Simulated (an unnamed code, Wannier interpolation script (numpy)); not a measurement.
**NbRu: Hall response at cheaper and tighter settings**

Cheaper and tighter settings are run for NbRu. Which results move, and what do they cost?

Calculated with the unnamed code; PBE, plane waves, spinors with spin–orbit coupling; Wannier interpolation.

This is a report of a sequence of runs, with most program output left out.

**1. The starting structure**

It takes space group P4/mmm (No. 123, tetragonal). The conventional cell has a = 3.000 Å, b = 3.000 Å, c = 3.380 Å, α = 90.00°, β = 90.00°, γ = 90.00°. Nearest to Nb lie 8 Ru at 2.71 Å and 4 Nb at 3.00 Å. Nearest to Ru lie 8 Nb at 2.71 Å and 4 Ru at 3.00 Å. Farther neighbours are not listed.

The cell is taken from the Crystallography Open Database. 

**2. The state with spin–orbit coupling, the unnamed code**

Without spin–orbit coupling the spin Hall conductivity of a non-magnetic crystal vanishes, so the run uses two-component states. It also sets the energy scale for the windows of the Wannier step. A path through the zone is solved too, as a test for the model.

Input file input.yaml:

```yaml
crystal:
  lattice:
    - [3.0, 0.0, 0.0]
    - [0.0, 3.0, 0.0]
    - [0.0, 0.0, 3.38]
  atoms:
    - { symbol: Nb, position: [0.0, 0.0, 0.0] }
    - { symbol: Ru, position: [0.5, 0.5, 0.5] }
kpoints:
  mp_grid: { grid: [6, 6, 5] }
  band_path:
    path:
      - [0.0, 0.0, 0.0]
      - [0.0, 0.5, 0.0]
      - [0.5, 0.5, 0.0]
      - [0.0, 0.0, 0.0]
      - [0.0, 0.0, 0.5]
      - [0.0, 0.5, 0.5]
    npoints: 15
scf:
  occupations: { method: fermi_dirac, width: 0.05 }
  n_extra_bands: 25
  max_iter: 120
hamiltonian:
  xc: pbe
magnetization:
  noncollinear: true
  spin_orbit: true
output:
  write_bands: true
  eigenvalues: true
checkpoint:
  write: ck
```

Launch:

```bash
$ dft run input.yaml --threads 2 --pin off --max-ram 5120MiB --backend cpu --events-out ev --progress --plain --runs-dir out
```

Elapsed: 14 s, on 2 threads of Arm Neoverse V1, shared host; peak memory 0.44 GiB; 27 s of CPU time.

Numbers from this step:

- Fermi energy: 21.69 eV

The run, held to time reversal, converged; its Fermi energy lies at 21.69 eV on this program's zero.

**3. The Wannier set**

The dense sums are done on a tight-binding model made from this coarse mesh. The frozen window covers the Fermi energy, where the model has to be best; the outer window reaches high to give the trial orbitals states to project on.

Trial orbitals: Nb 5s, Nb 5p, Nb 4d, Ru 5s, Ru 5p and Ru 4d (36 spinor functions). The windows are counted from the Fermi energy of the run before: outer to 40.5 eV above it, frozen to 2.0 eV.

input.yaml, the sections that differ from step 2:

```yaml
kpoints:
  mp_grid: { grid: [6, 6, 5] }
checkpoint:
  read: ck
output:
  wannier:
    kmesh: [4, 4, 3]
    projections:
      - { species: Nb, l: s, shell: 5 }
      - { species: Nb, l: p, shell: 5 }
      - { species: Nb, l: d, shell: 4 }
      - { species: Ru, l: s, shell: 5 }
      - { species: Ru, l: p, shell: 5 }
      - { species: Ru, l: d, shell: 4 }
    seedname: w
    disentanglement:
      window: [14.07, 62.21]
      frozen_window: [14.07, 23.69]
      conv_tol: 1.0e-07
      mix: 1.0
    minimise: true
    conv_tol: 1.0e-05
    max_iter: 1500
    write_tb: true
# crystal, scf, hamiltonian, magnetization: as in step 2
```

The job ended after 35 s (2 threads; peak memory 0.57 GiB).

Numbers from this step:

```yaml
gauge_invariant_spread: 30.79 Å²
total_spread: 36.41 Å²
line_searches_of_the_spread: 36
subspace_iterations: 129
mean_miss_of_frozen_states_between_mesh_points: 0.01387 eV
```

**4. Sums over the zone**

Now the model is summed over the zone. Several meshes show the convergence; the finer ones use the symmetry of the state to skip equivalent points.

A script picks the subspace from the projections, lowers the spread by a short descent, and takes spin and orbital operators from the orthonormalised projections. Pairs of states closer than 0.02 eV are damped in the spin and orbital sums (the key broadening serves the optics alone). Meshes are rounded to multiples of the Wannier mesh, and the results are averaged over the point group, which imposes its zeros and equalities. The tops of the windows are set anew from the energies on the Wannier mesh. 

Input file berry.in:

```
seed = w
model = projections
fermi_energy = 21.68739
temperature = 300
threads = 2
electrons = 13
meshes = 16 16 12  36 36 27  56 56 42
reduce_mesh = true
outer_window = 14.07 60.10
frozen_window = 14.07 23.69
subspace_iterations = 15
spread_steps = 150
start = atomic
broadening = 0.1
bands_file = bands.tsv
path = 0 0 0  0 0.5 0  0.5 0.5 0  0 0 0  0 0 0.5  0 0.5 0.5
check_window = 1.5
```

Launch:

```bash
$ python berry.py berry.in
```

Wall time 45 s (2 threads); peak memory 0.38 GiB.

The model misses the run's bands near the Fermi energy by more than 50 meV r.m.s. or 400 meV, so its sums are not taken as properties.

Numbers from this step:

* least singular value of the projections: 0.03182
* miss along the path near the Fermi energy, r.m.s.: 0.08352 eV
* miss along the path near the Fermi energy, largest: 0.3837 eV

**5. Self-consistent run, the unnamed code**

The chain is run anew with the self-consistent mesh, the Wannier mesh and the top of the frozen window raised together, so their effects aren't told apart.

input.yaml, the sections that differ from step 3:

```yaml
kpoints:
  mp_grid: { grid: [7, 7, 6] }
  band_path:
    path:
      - [0.0, 0.0, 0.0]
      - [0.0, 0.5, 0.0]
      - [0.5, 0.5, 0.0]
      - [0.0, 0.0, 0.0]
      - [0.0, 0.0, 0.5]
      - [0.0, 0.5, 0.5]
    npoints: 15
output:
  write_bands: true
  eigenvalues: true
checkpoint:
  write: ck
# crystal, scf, hamiltonian, magnetization: as in step 3
```

Launch:

```bash
$ dft run input.yaml --threads 2 --pin off --max-ram 5120MiB --backend cpu --events-out ev --progress --plain --runs-dir out
```

The job ended after 15 s (2 threads; peak memory 0.46 GiB; 29 s of CPU time).

Numbers from this step:

| Quantity | Value |
| --- | --- |
| Fermi energy | 21.71 eV |

The run, held to time reversal, converged; its Fermi energy lies at 21.71 eV on this program's zero.

Against the run before, the free energy moves by -27 meV an atom.

**6. The Wannier set**

The Wannier step is made anew for this run.

Trial orbitals: Nb 5s, Nb 5p, Nb 4d, Ru 5s, Ru 5p and Ru 4d (36 spinor functions). The windows are counted from the Fermi energy of the run before: outer to 40.5 eV above it, frozen to 3.0 eV.

input.yaml, the sections that differ from step 5:

```yaml
kpoints:
  mp_grid: { grid: [7, 7, 6] }
checkpoint:
  read: ck
output:
  wannier:
    kmesh: [5, 5, 4]
    projections:
      - { species: Nb, l: s, shell: 5 }
      - { species: Nb, l: p, shell: 5 }
      - { species: Nb, l: d, shell: 4 }
      - { species: Ru, l: s, shell: 5 }
      - { species: Ru, l: p, shell: 5 }
      - { species: Ru, l: d, shell: 4 }
    seedname: w
    disentanglement: { window: [14.07, 62.24], frozen_window: [14.07, 24.71] }
# crystal, scf, hamiltonian, magnetization: as in step 5
```

It took 41 s on 2 threads; peak memory 0.82 GiB; 78 s of CPU time.

The run warns that some states missed the solver's threshold; the test on the path below shows whether that reached the model.

The run wrote the overlaps, projections and energies for the next step.

**7. Sums over the zone**

The script again builds its own model from the overlaps and sums it.

Input file berry.in:

```
seed = w
model = projections
fermi_energy = 21.71089
temperature = 300
threads = 2
electrons = 13
meshes = 15 15 12  35 35 28  55 55 44
reduce_mesh = true
outer_window = 14.07 60.57
frozen_window = 14.07 24.71
subspace_iterations = 15
spread_steps = 150
start = atomic
l_leaves_out = 2 5  # p shells of the metals
broadening = 0.1
bands_file = bands.tsv
path = 0 0 0  0 0.5 0  0.5 0.5 0  0 0 0  0 0 0.5  0 0.5 0.5
check_window = 1.5
```

Launch:

```bash
$ python berry.py berry.in
```

Elapsed: 53 s, on 2 threads; peak memory 0.47 GiB; 84 s of CPU time.

The model follows the run's bands within 1.5 eV of the Fermi energy to 41 meV r.m.s. and 234 meV at worst, inside the 50 and 400 meV that were set as limits.

On the meshes from coarse to fine the spin Hall component z:xy at 300 K reads 58, 40 and 48 (hbar/e) S/cm. The last step changes it by about 17 %, so the sum is not converged.

**8. Self-consistent run, the unnamed code**

input.yaml, the sections that differ from step 6:

```yaml
kpoints:
  mp_grid: { grid: [9, 9, 8] }
  band_path:
    path:
      - [0.0, 0.0, 0.0]
      - [0.0, 0.5, 0.0]
      - [0.5, 0.5, 0.0]
      - [0.0, 0.0, 0.0]
      - [0.0, 0.0, 0.5]
      - [0.0, 0.5, 0.5]
    npoints: 15
output:
  write_bands: true
  eigenvalues: true
checkpoint:
  write: ck
# crystal, scf, hamiltonian, magnetization: as in step 6
```

Launch:

```bash
$ dft run input.yaml --threads 2 --pin off --max-ram 5120MiB --backend cpu --events-out ev --progress --plain --runs-dir out
```

It took 20 s on 2 threads; peak memory 0.53 GiB.

Numbers from this step:

- Fermi energy: 21.71 eV

The run, held to time reversal, converged; its Fermi energy lies at 21.71 eV on this program's zero.

Against the run before, the free energy moves by 8.8 meV an atom.

**9. The Wannier set**

Trial orbitals: Nb 5s, Nb 5p, Nb 4d, Ru 5s, Ru 5p and Ru 4d (36 spinor functions). The windows are counted from the Fermi energy of the run before: outer to 40.5 eV above it, frozen to 4.0 eV.

input.yaml, the sections that differ from step 8:

```yaml
kpoints:
  mp_grid: { grid: [9, 9, 8] }
checkpoint:
  read: ck
output:
  wannier:
    kmesh: [6, 6, 5]
    projections:
      - { species: Nb, l: s, shell: 5 }
      - { species: Nb, l: p, shell: 5 }
      - { species: Nb, l: d, shell: 4 }
      - { species: Ru, l: s, shell: 5 }
      - { species: Ru, l: p, shell: 5 }
      - { species: Ru, l: d, shell: 4 }
    seedname: w
    disentanglement: { window: [14.07, 62.24], frozen_window: [14.07, 25.71] }
# crystal, scf, hamiltonian, magnetization: as in step 8
```

It took 69 s on 2 threads; peak memory 1.2 GiB; 2.2 min of CPU time.

The run warns that some states missed the solver's threshold; the test on the path below shows whether that reached the model.

The run wrote the overlaps, projections and energies for the next step.

**10. Berry-phase sums**

Input file berry.in:

```
seed = w
model = projections
fermi_energy = 21.71045
temperature = 300
threads = 2
electrons = 13
meshes = 18 18 15  36 36 30  54 54 45
reduce_mesh = true
outer_window = 14.07 60.86
frozen_window = 14.07 25.71
subspace_iterations = 15
spread_steps = 150
start = atomic
broadening = 0.05
bands_file = bands.tsv
path = 0 0 0  0 0.5 0  0.5 0.5 0  0 0 0  0 0 0.5  0 0.5 0.5
check_window = 1.5
```

Launch:

```bash
$ python berry.py berry.in
```

Wall time 66 s (2 threads); peak memory 0.69 GiB; 1.8 min of CPU time.

The model follows the run's bands within 1.5 eV of the Fermi energy to 8.7 meV r.m.s. and 43 meV at worst, inside the 50 and 400 meV that were set as limits.

On the meshes from coarse to fine the spin Hall component z:xy at 300 K reads 19, 71 and 76 (hbar/e) S/cm. The last step changes it by about 6 %.

**11. The runs together**

| run | spin Hall conductivity ((hbar/e) S/cm) | miss along the path near the Fermi energy, r.m.s. (eV) | core-minutes |
| --- | --- | --- | --- |
| 420 eV, SCF 7×7×6, Wannier 5×5×4 | 48 | 0.0410 | 3.7 |
| 420 eV, SCF 9×9×8, Wannier 6×6×5 | 76 | 0.00874 | 5.2 |

The runs together, line x:yz. Table of spin Hall conductivity, x:yz by shift of the Fermi energy, zero at the neutral filling; values in (hbar/e) S/cm:

| shift of the Fermi energy (eV) | 420 eV, SCF 7×7×6, Wannier 5×5×4 | 420 eV, SCF 9×9×8, Wannier 6×6×5 |
| --- | --- | --- |
| -1.50 | 10.3 | 13 |
| -1.35 | 51.8 | 49.8 |
| -1.20 | 83.8 | 85.1 |
| -1.05 | 183 | 185 |
| -0.95 | 206 | 199 |
| -0.80 | 276 | 227 |
| -0.65 | 612 | 349 |
| -0.50 | 288 | 271 |
| -0.35 | 161 | 159 |
| -0.20 | 106 | 87.7 |
| -0.05 | 88.1 | 66.1 |
| 0.00 | 73.1 | 39.1 |
| 0.05 | 64.4 | 28.6 |
| 0.20 | 32 | -2.4 |
| 0.35 | 39.3 | -6.5 |
| 0.50 | -126 | -214 |
| 0.65 | -121 | -114 |
| 0.80 | 66.7 | -7 |
| 0.95 | 60.4 | 60.7 |
| 1.05 | -53.2 | 8.3 |
| 1.20 | -160 | -131 |
| 1.35 | -163 | -171 |
| 1.50 | 67 | -70.6 |

**12. What came out**

```
spin Hall conductivity z:xy, 420 eV, SCF 7×7×6, Wannier 5×5×4 : 48 (hbar/e) S/cm, in doubt
spin Hall conductivity z:xy, 420 eV, SCF 9×9×8, Wannier 6×6×5 : 76 (hbar/e) S/cm, in doubt
```

What this shows: Runs whose values don't stand are left out. From the first to the last of the runs compared the spin Hall conductivity goes from 48 to 76 (hbar/e) S/cm, at 1.4 times the cost; the last two still differ by 28, so even the tightest is not shown to be converged. In doubt for 420 eV, SCF 7×7×6, Wannier 5×5×4: the spin Hall value (not converged in the mesh). In doubt for 420 eV, SCF 9×9×8, Wannier 6×6×5: the spin Hall value (not converged in the mesh). The key l_leaves_out is set in some of the runs alone, so the orbital Hall values in their logs rest on different operators. Only the intrinsic part is computed; wherever there are carriers, scattering adds side-jump and skew parts of either sign.

[Logs and program files are shortened in this print: banners, set-up blocks, solver, clock and traceback lines can be left out without a mark of their own.]

[Logs are printed without paths, hosts, clocks, repeated set-up lines and the standing remarks that a program may print on its own settings, such as how far it seeks lower states.]

[Hosts, paths, dates, database ids (printed as entryN), source tags and the programs' standing remarks are cut or masked in the printed files.]

[Where a cell is said to come from a database of computed structures, the database is the Materials Project.]

[Lattice constants of own cells that a recipe calls measured were typed without a cited source.]
